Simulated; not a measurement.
# C_Si in SiC (F-43m), charge +1, part 2 of 2

One charge state (+1) of a antisite in SiC (F-43m), run in a cell of 54 host atoms with 1 Si taken out and 1 C put in.

Plane-wave PAW DFT, r2SCAN; relaxation and single points of a defect supercell at fixed charge in a uniform background.

So far. Step 2 (Geometry, r2SCAN): Among the atoms that came to bonding distance: C18–C35 1.70 Å (from 1.89); C30–C35 1.70 Å (from 1.89); C34–C35 1.71 Å (from 1.89).

### Step 3. Single point on the relaxed structure

Level of this step: plane-wave PAW DFT, r2SCAN; single point of a charged defect supercell on the structure relaxed with r2SCAN.

This run also reports how far each state near the gap is spread, and the spin density at the nuclei.

Input file qp1_M1.point/input.yaml:

```yaml
crystal:
  checkpoint: "../qp1_M1.relax.run"
  host: checkpoint
total_charge: 1
basis:
  ecutwfc: 500
  xc_grid: 2
hamiltonian:
  xc: r2scan
kpoints:
  mp_grid: { grid: [2, 2, 2], shift: [0.5, 0.5, 0.5] }
magnetization:
  spin_polarized: true
  initial_magnetization: 1
  spin_locking: { lock_magnetization: hard }
scf:
  occupations: { method: fixed }
  max_iter: 60
output:
  forces: true
  eigenvalues: true
  charged_corrections:
    epsilon: 7.01
    static_epsilon: 10.34
    defect_position: [0.333333, 0.666667, 0.666667]
  eigenstates: { localisation: true }
  populations: true
  efg: {}
  band_densities: [{ bands: [v1, v1] }, { bands: [c1, c1] }]
  write_density: true
  write_potential: true
  volumetric_format: npy
checkpoint:
  read: "../qp1_M1.relax.run"
  write: "../qp1_M1.point.run"
  compress: false
  write_wavefunctions: false
  write_every: 100000
```

Command:

```console
> dft run input.yaml --threads 4 --pin off --max-ram 7536MiB --backend cpu --events-out ev --progress --plain --runs-dir out
```

Numbers of over 12 decimals in the logs are rounded to 6 here.

Output:

```text
[...]
crystal.checkpoint: the structure is that of <dir>, a `relax` run, at its step 9: its result, under r2scan at a charge of 1 e; 54 atoms read, 0 with a starting moment; crystal.structure_sha256 for this input is
[...]
Crystal: 54 atoms, lattice volume = 558.130 Å³
Basis set: ecut = 500 eV, 14163 PW (Γ), exchange–correlation on 144×144×144 points (8 copies of the dense FFT grid, shifted against one another)
Bands: 162, of which v1, the nominal top of the filled ones, is band 108 counted from 1 (107 counted from 0)
Symmetry: 1 space group operations
[...]
k-points: 4 of 8 (time reversal used)
[...]
Stability of the state it starts from, as read at its close in the collinear treatment: not read, because the mixer in use, unlike msr1, does not test its closes by its own steps (another_mixer); its run was given moments
Starting moments: Σ|m| = 1 μB on 54 of 54 sites; this step starts from the density that it was given
[...]
SCF iter   1: F=—  HF=-23683.613951 eV  |F-HF|=—  |Δ(HF+E_count)|=         —  Δρ=1.14e-6 (↑1.14e-6 ↓9.52e-7)  dr2=1.37e-8  dr2_τ=3.12e-11  dr2_m=5.74e-11  M=1.000 μB ∫|m|=1.165 μB  β_m=1.20  ethr=2.03e-11  ⟨swp⟩=3.0  Hψ=3042  notcnv=0
[...]
SCF iter   2: F=-23683.613951 eV  HF=-23683.613951 eV  |F-HF|=6.84e-10  |Δ(HF+E_count)|=  1.31e-10  Δρ=7.77e-7 (↑7.77e-7 ↓6.51e-7)  dr2=6.35e-9  dr2_τ=1.47e-11  dr2_m=2.66e-11  M=1.000 μB ∫|m|=1.165 μB  ethr=6.38e-12  ⟨swp⟩=6.2  Hψ=5564  notcnv=0
SCF 1 converged in 2 iterations: F = -23683.613951 eV  dr2 = 6.35e-9
[...]
this state was not tested for a lower state beside it, because the mixer in use, unlike msr1, does not test its closes by its own steps (another_mixer; see scf.mixing.algorithm and scf.lower_state_search)
SCF converged after 2 iterations
Magnetization: 1.0000 μB (108.0000 up, 107.0000 down)
Absolute magnetization: 1.1678 μB (∫|ρ↑−ρ↓|, with the PAW one-centre terms)
[...]
Per-site moments (μB) at R_I (Å): [(0.0010218, 0.775816), (0.020686, 0.775816), (0.00095544, 0.776269), [... 51 left out ...]
Free energy (F): -23683.613951 eV
[...]
Internal energy: -23683.613951 eV  (E = F + TS)
E sigma→0 (E₀):  -23683.613951 eV
Fermi energy:    9.209466 (↑ 9.138014, ↓ 9.209466) eV
[...]
--- Forces (eV/Å), atoms counted from 1 ---
  atom   1  Si    -0.00008034     0.00006292    -0.00007143
  atom   2  C      0.00011290    -0.00017403     0.00001304
  [... 2 atoms left out ...]
  atom   5  Si    -0.00016516     0.00014238    -0.00004842
  [... 11 atoms left out ...]
  atom  17  Si    -0.00003926     0.00013322    -0.00000780
  atom  18  C      0.00018472    -0.00028651    -0.00009400
  [... 2 atoms left out ...]
  atom  21  Si    -0.00001783     0.00006816    -0.00001633
  [... 1 atom left out ...]
  atom  23  Si    -0.00027601     0.00015438    -0.00015255
  [... 6 atoms left out ...]
  atom  30  C      0.00031025    -0.00025765     0.00008714
  atom  31  Si    -0.00024628    -0.00003050    -0.00000824
  [... 2 atoms left out ...]
  atom  34  C      0.00036407     0.00001085    -0.00020849
  atom  35  C     -0.00047650     0.00003995    -0.00004423
  atom  36  C      0.00047348    -0.00001254     0.00019383
  [... 18 atoms left out ...]
  max |Σ_I F_I| component: 2.17e-3 eV/Å
--- PAW observables at the nuclei: V_zz in 10²¹ V/m², potentials from the cell's mean, atoms counted from 1 ---
  [... 8 lines on atoms farther from the defect left out ...]
  atom   5  Si V_zz =    -0.822419   η = 0.9769   by run symmetry: allowed
            electrostatic potential = -1361.261570 V   contact ρ = 12785.699188 e/Å³   contact ρ_s (e/Å³): all electrons -0.085772, valence -0.081506
  [... 22 lines on atoms farther from the defect left out ...]
  atom  17  Si V_zz =    +0.858803   η = 0.4271   by run symmetry: allowed
[...]
atom  18  C  V_zz =    +2.308524   η = 0.1872   by run symmetry: allowed
[...]
atom  21  Si V_zz =    -0.848732   η = 0.9218   by run symmetry: allowed
[...]
atom  23  Si V_zz =    +0.739970   η = 0.8596   by run symmetry: allowed
[...]
atom  30  C  V_zz =    +2.331294   η = 0.1750   by run symmetry: allowed
[...]
atom  31  Si V_zz =    -0.783983   η = 0.9569   by run symmetry: allowed
[...]
atom  34  C  V_zz =    +2.481505   η = 0.0920   by run symmetry: allowed
[...]
atom  35  C  V_zz =    -0.160124   η = 0.8593   by run symmetry: allowed
[...]
atom  36  C  V_zz =    +2.064457   η = 0.1261   by run symmetry: allowed
[...]
--- Charged-cell corrections in eV (Makov–Payne, q = +1.000 e, ε = 7.010 of the electrons, 10.340 with the ions) ---
[...]
E_corr1          = +0.360301  (monopole, q²α_M/2εL)
  F Makov-Payne    = n/a  (the rows are of the electrons' constant alone; dft place-levels tells what screens the charge)
[...]
--- Band table (eV; the first three rows and the last of 8) ---
[...]
[... further k-points left out ...]
--- Löwdin populations: 54 sites ---
  site symbol       q [e]    m [muB]
     0     Si      2.8824    -0.0043
     1      C      5.0012     0.0330
  [... 2 atoms left out ...]
     4     Si      2.9131    -0.0048
  [... 11 atoms left out ...]
    16     Si      2.9139    -0.0052
    17      C      4.7004     0.0474
  [... 2 atoms left out ...]
    20     Si      2.9126    -0.0048
  [... 1 atom left out ...]
    22     Si      2.9144    -0.0054
  [... 6 atoms left out ...]
    29      C      4.7010     0.0469
    30     Si      2.9142    -0.0052
  [... 2 atoms left out ...]
    33      C      4.7048     0.0436
    34      C      3.8859    -0.0040
    35      C      4.6920     0.0594
  [... 18 atoms left out ...]
  spilling = 0.009766 (of n_electrons = 215.000000)
--- Band densities, each state counted as filled ---
  window                                       electrons  max residual (eV)  cut levels
  bands: [v1, v1]                    1.000000 + 1.000000             8.4e-6           1
  bands: [c1, c1]                    1.000000 + 1.000000             5.3e-6           0
```

Elapsed: 57 s, on 4 threads of Arm Neoverse V1, shared host; peak memory 2.7 GiB.

States next to the filling edge at the first k-point, on the run's own zero (eigenstates.tsv). The participation number counts the atoms that a state is spread over, of 54; bands count from 0.

```csv
spin,band,energy (eV),occupation,participation,largest share on,share
down,101,8.451,1.00,34.1,C40,0.08
down,102,8.477,1.00,37.2,C18,0.05
down,103,8.504,1.00,40.8,C18,0.04
down,104,8.666,1.00,39.6,C36,0.05
down,105,8.696,1.00,39.5,C36,0.05
down,106,9.210,1.00,40.1,C36,0.04
down,107,9.245,0.00,39.9,C36,0.04
down,108,12.068,0.00,49.1,C35,0.03
down,109,12.129,0.00,49.8,Si33,0.03
down,110,12.129,0.00,49.7,Si25,0.03
down,111,12.377,0.00,36.4,C35,0.08
up,102,8.394,1.00,37.2,C34,0.04
up,103,8.480,1.00,40.9,C18,0.04
up,104,8.598,1.00,39.8,C36,0.05
up,105,8.599,1.00,39.7,C36,0.05
up,106,9.138,1.00,40.3,C36,0.04
up,107,9.138,1.00,40.2,C36,0.04
up,108,12.060,0.00,49.0,C35,0.03
up,109,12.119,0.00,49.8,Si33,0.03
up,110,12.123,0.00,49.7,Si25,0.03
up,111,12.365,0.00,36.3,C35,0.08
up,112,12.889,0.00,51.0,Si41,0.03
```

Valence electrons by atom (Löwdin), nearest atoms first, with the excess over far atoms of the same element, which can also hold differences between inequivalent host sites (the log counts sites from 0):

```
atom  distance from the centre (Å)  electrons  excess
 C35                          0.01      3.886  -1.106
 C36                          1.69      4.692  -0.300
 C18                          1.70      4.700  -0.291
 C30                          1.70      4.701  -0.291
 C34                          1.70      4.705  -0.287
Si23                          3.04      2.914   0.029
 Si5                          3.04      2.913   0.028
Si17                          3.05      2.914   0.028
```

The atoms' spheres hold 0.70 of the 1 μB, none over 0.04 μB.

Isotropic hyperfine couplings from the contact spin densities (Fermi contact term with core polarisation, no dipolar part), the largest:

| atom | isotope | distance from the centre (Å) | contact spin density (e/Å³) | A (MHz) |
| --- | --- | --- | --- | --- |
| Si31 | 29Si | 3.05 | -0.0960 | 12.6 |
| Si23 | 29Si | 3.04 | -0.0917 | 12.1 |
| Si53 | 29Si | 3.05 | -0.0911 | 12.0 |
| Si13 | 29Si | 3.05 | -0.0875 | 11.5 |
| Si25 | 29Si | 3.05 | -0.0871 | 11.5 |
| Si9 | 29Si | 5.33 | -0.0861 | 11.3 |
| Si5 | 29Si | 3.04 | -0.0858 | 11.3 |
| Si47 | 29Si | 3.05 | -0.0851 | 11.2 |
| Si17 | 29Si | 3.05 | -0.0826 | 10.9 |
| Si29 | 29Si | 3.05 | -0.0825 | 10.9 |

Spin density in the ac plane at fractional y = 0.667, through the centre, with atoms of Si and C within 0.45 Å of it.

Values in units of 1e-2 e/Å³, 13 rows by 16 columns, each cell a mean:
```
 0.1  0.0  0.0  0.0 -0.1  0.1  0.1  0.0  0.0  0.0  0.0  0.1  0.0  0.0  0.0  0.0
 0.5  0.9  0.3  0.0  0.1  0.6  0.9  0.3  0.0  0.0  0.1  0.5  0.4  0.0  0.0  0.0
 0.2  1.3  1.3  0.2  0.0  0.3  1.5  1.2  0.2  0.0  0.0  0.4  0.8  0.4  0.0  0.0
 0.0  0.1  0.6  0.5  0.2 -0.1  0.1  0.9  0.7  0.2  0.0  0.0  0.2  0.5  0.3  0.0
 0.0 -0.1  0.0  0.1 -0.1 -0.1 -0.1  0.0  0.2  0.1  0.0  0.0  0.0  0.1  0.1  0.0
 0.4  0.3  0.0  0.0  0.0  0.4  0.7  0.2  0.0  0.0  0.1  0.5  0.2  0.0  0.0  0.0
 0.4  0.9  0.4  0.0  0.0  0.3  1.2  1.1  0.3  0.0  0.1  0.7  0.8  0.2  0.0  0.0
 0.0  0.3  0.7  0.4  0.0  0.0  0.1  0.8  0.7  0.2  0.0  0.0  0.4  0.6  0.3  0.0
 0.0  0.0  0.1  0.2  0.1  0.0 -0.1  0.0  0.2  0.1  0.0  0.0  0.0  0.2  0.2  0.0
 0.3  0.2  0.0  0.0  0.0  0.1  0.2  0.0  0.0  0.0  0.1  0.2  0.0  0.0  0.0  0.0
 0.6  0.9  0.3  0.0  0.0  0.3  0.8  0.4  0.0  0.0  0.1  0.6  0.6  0.1  0.0  0.1
 0.1  0.5  0.6  0.2  0.0  0.0  0.4  0.7  0.3  0.0  0.0  0.2  0.7  0.5  0.1  0.0
 0.0  0.0  0.3  0.4  0.1  0.0  0.0  0.1  0.3  0.2  0.0  0.0  0.0  0.3  0.2  0.0
```
Columns run along a (9.2 Å), rows up along c (9.2 Å). Atoms in or near the plane, at fractional coordinates: Si at (0.00, 0.00), Si at (0.00, 0.33), Si at (0.01, 0.67), Si at (0.33, 0.00), Si at (0.33, 0.34), C at (0.33, 0.67), Si at (0.67, 0.00), Si at (0.66, 0.34), Si at (0.66, 0.67).

Electrostatic potential energy in the ac plane at fractional y = 0.667, through the centre, with atoms of Si and C within 0.45 Å of it. With pseudopotentials it is smooth inside the atoms' cores, unlike the true potential.

Ten even steps from '_' (-53 eV) to '@' (11 eV), each cell a mean:
```
____==%%@@@@%%==..__::**@@@@@@##--____--##@@@@@@**::
==--++%%@@@@@@%%++--==##@@@@@@@@##++--++##@@@@@@@@##
%%##%%@@@@@@@@@@@@%%##%%@@@@@@@@@@%%%%%%%%@@@@@@@@@@
@@@@%%@@@@@@@@@@@@@@%%@@@@@@@@@@@@@@@@%%@@@@@@@@@@@@
@@@@####%%@@@@@@@@@@####%%@@@@@@@@@@@@%%##@@@@@@@@@@
##%%%%****@@@@%%%%%%##++##@@%%****##%%%%##%%@@%%****
::**%%%%##%%%%==::++%%####%%%%==..::++%%%%%%@@##==..
__::**@@@@@@%%--____++@@@@@@%%++____..++@@@@@@%%==__
__..==%%@@@@@@##::__--%%@@@@@@##--____--%%@@@@@@##::
==--++%%@@@@@@@@%%****%%@@@@@@@@##==--++%%@@@@@@@@##
%%##%%@@@@@@@@@@@@@@%%@@@@@@@@@@@@%%##%%%%@@@@@@@@@@
@@@@%%@@@@@@@@@@@@@@####@@@@@@@@@@@@@@%%@@@@@@@@@@@@
@@%%##%%@@@@%%%%@@@@##**##@@@@%%%%@@@@%%##@@@@@@%%@@
##%%####%%%%##++**##%%####%%%%**++**%%%%##%%@@%%****
::**%%%%%%%%**::..--##%%@@@@%%==....++%%%%%%@@##--..
__::##@@@@@@**::____--%%@@@@%%++____..++%%@@@@%%--__
__..++%%@@@@%%++..__::**@@@@@@##--..__--%%@@@@@@**::
==--**%%@@@@@@%%**====##@@@@@@@@##++==++%%@@@@@@@@##
%%%%%%@@@@@@@@@@@@%%%%%%@@@@@@@@@@@@%%%%@@@@@@@@@@@@
@@@@%%@@@@@@@@@@@@@@@@@@@@@@@@@@@@@@@@%%@@@@@@@@@@@@
@@%%##%%@@@@@@@@@@@@%%##%%@@@@@@@@@@@@%%##@@@@@@@@@@
##%%####%%%%##****%%%%####%%%%##**##%%%%##%%@@%%****
::**%%%%%%%%**::..==##%%%%@@%%==..::++%%%%%%@@##==..
__::**@@@@@@**..____==%%@@@@%%++____..++%%@@@@%%==__
```
Columns run along a (9.2 Å; values clipped at the 3rd and 97th percentile), rows up along c (9.2 Å). Atoms in or near the plane, at fractional coordinates: Si at (0.00, 0.00), Si at (0.00, 0.33), Si at (0.01, 0.67), Si at (0.33, 0.00), Si at (0.33, 0.34), C at (0.33, 0.67), Si at (0.67, 0.00), Si at (0.66, 0.34), Si at (0.66, 0.67).

Valence density in the ac plane at fractional y = 0.667, through the centre, with atoms of Si and C within 0.45 Å of it. It is the smooth field of the valence electrons, not physical close to the nuclei.

Values in e/Å³, 13 rows by 16 columns, each cell a mean:
```
0.2 0.3 0.2 0.2 0.3 0.2 0.3 0.3 0.2 0.2 0.2 0.3 0.3 0.2 0.2 0.2
0.5 0.6 0.3 0.1 0.2 0.4 0.6 0.4 0.1 0.1 0.3 0.6 0.5 0.2 0.1 0.2
0.4 0.9 0.8 0.4 0.3 0.5 0.9 0.8 0.4 0.2 0.3 0.7 0.9 0.6 0.3 0.2
0.4 0.7 0.9 0.8 1.1 1.2 1.0 0.9 0.7 0.4 0.2 0.5 0.7 0.7 0.6 0.3
0.1 0.3 0.3 0.3 0.8 1.4 1.1 0.4 0.3 0.3 0.2 0.2 0.3 0.3 0.3 0.2
0.5 0.5 0.2 0.1 0.2 0.6 0.9 0.4 0.1 0.1 0.3 0.5 0.4 0.2 0.1 0.2
0.5 0.8 0.6 0.3 0.2 0.4 0.9 0.8 0.4 0.2 0.3 0.7 0.8 0.4 0.2 0.2
0.5 0.8 0.9 0.6 0.3 0.4 0.8 0.9 0.7 0.4 0.3 0.6 0.9 0.8 0.5 0.3
0.2 0.4 0.4 0.4 0.3 0.1 0.3 0.4 0.3 0.4 0.1 0.3 0.5 0.4 0.4 0.2
0.4 0.4 0.2 0.1 0.2 0.4 0.4 0.3 0.1 0.2 0.3 0.4 0.3 0.2 0.1 0.3
0.5 0.7 0.4 0.2 0.1 0.4 0.7 0.5 0.2 0.1 0.3 0.6 0.7 0.3 0.1 0.2
0.5 0.9 0.9 0.5 0.3 0.4 0.8 0.9 0.6 0.4 0.3 0.7 0.9 0.7 0.4 0.3
0.3 0.6 0.6 0.6 0.3 0.2 0.5 0.6 0.6 0.5 0.2 0.4 0.6 0.6 0.5 0.2
```
Columns run along a (9.2 Å), rows up along c (9.2 Å). Atoms in or near the plane, at fractional coordinates: Si at (0.00, 0.00), Si at (0.00, 0.33), Si at (0.01, 0.67), Si at (0.33, 0.00), Si at (0.33, 0.34), C at (0.33, 0.67), Si at (0.67, 0.00), Si at (0.66, 0.34), Si at (0.66, 0.67).

From the caveats of place-levels on the r2SCAN run of this state at a 2×2×2 shifted mesh, each cut to its opening words:

- charge +1 (1 μB): it parts from the run at its places by a charge that spreads by about 3 Å along one vector (1.3 Å or more is wide), by its potential at epsilon 7.01, taken for [...]
- charge +1 (1 μB): a band-filling correction moves a carrier to the host's band edge, which changes its energy by -0.187 eV
- charge +1 (1 μB): its alignment with the host at atomic sites is doubtful: the mean over the far sites moves by -0.1422 eV from their farther parts to their nearer, more than [...]
- charge +1 (1 μB): filled levels lie above empty ones at the fixed electron count
- charge +1 (1 μB): flagged: stability check not made

### Step 4. What came out

```json
{"charge": "+1", "total moment": "1.00 μB, locked in the input", "energy gained in the first finished relaxation of this state as set up": "2.84 eV, from the randomly displaced start", "largest displacement from the ideal sites": "0.20 Å", "neighbours of C35": "C 1.68, C 1.70, C 1.70, C 1.71, Si 3.04, Si 3.04, Si 3.04, Si 3.05, Si 3.05, Si 3.05, Si 3.05, Si 3.05, Si 3.05, Si 3.05 Å", "move of C35 off its site": "0.01 Å", "states at the filling edge": "highest filled above lowest empty"}
```

What this shows: At charge +1 the cell relaxes by 2.84 eV from its start (a figure that depends in part on that start) in its first finished relaxation; after the last one (r2SCAN) atoms stand up to 0.20 Å from the ideal sites. place-levels (r2SCAN) holds charge +1 at 1 μB, and puts (+2/+1) at 0.00 eV (with band filling) (no change of the lowest state) and (+1/0) at -0.02 eV (with band filling) (no change of the lowest state) above the valence top, with a gap of 1.71 eV. The energy fell by 2.836 eV from the randomly displaced start; against the sites as typed, C36 ends farthest off, by 0.20 Å, once the mean shift is taken out. Against a neutral run at the same places, place-levels reads the difference in charge as wide (2.96 Å where it is widest against the cell, wide from 1.31 Å); the carrier so read can be that of either run. Under r2SCAN at a 2×2×2 shifted mesh, the highest filled level lies above the lowest empty one, over k-points or spin channels, which fixed occupations don't describe. Under r2SCAN at a 2×2×2 shifted mesh, the place-levels run that reads this state adds a band-filling term of -0.19 eV, which it does where it finds carriers beyond a band edge of the host. Under r2SCAN the spin or a carrier reads as spread out; as far as it is, those hyperfine couplings shrink as the cell grows and aren't those of a centre alone. Keep in mind: r2SCAN makes the gap too small and tends to spread out bound carriers.

[Logs are printed without paths, hosts, clocks, repeated set-up lines and the standing remarks that a program may print on its own settings, such as how far it seeks lower states.]

[Hosts, paths, dates, database ids (printed as entryN), source tags and the programs' standing remarks are cut or masked in the printed files.]

[A defect's name tells the site on which it was built; relaxed atoms can leave that site.]

[For some hosts the program warned that the k-mesh of the response run may be too coarse for force constants and the static dielectric constant; such warnings are not shown here.]
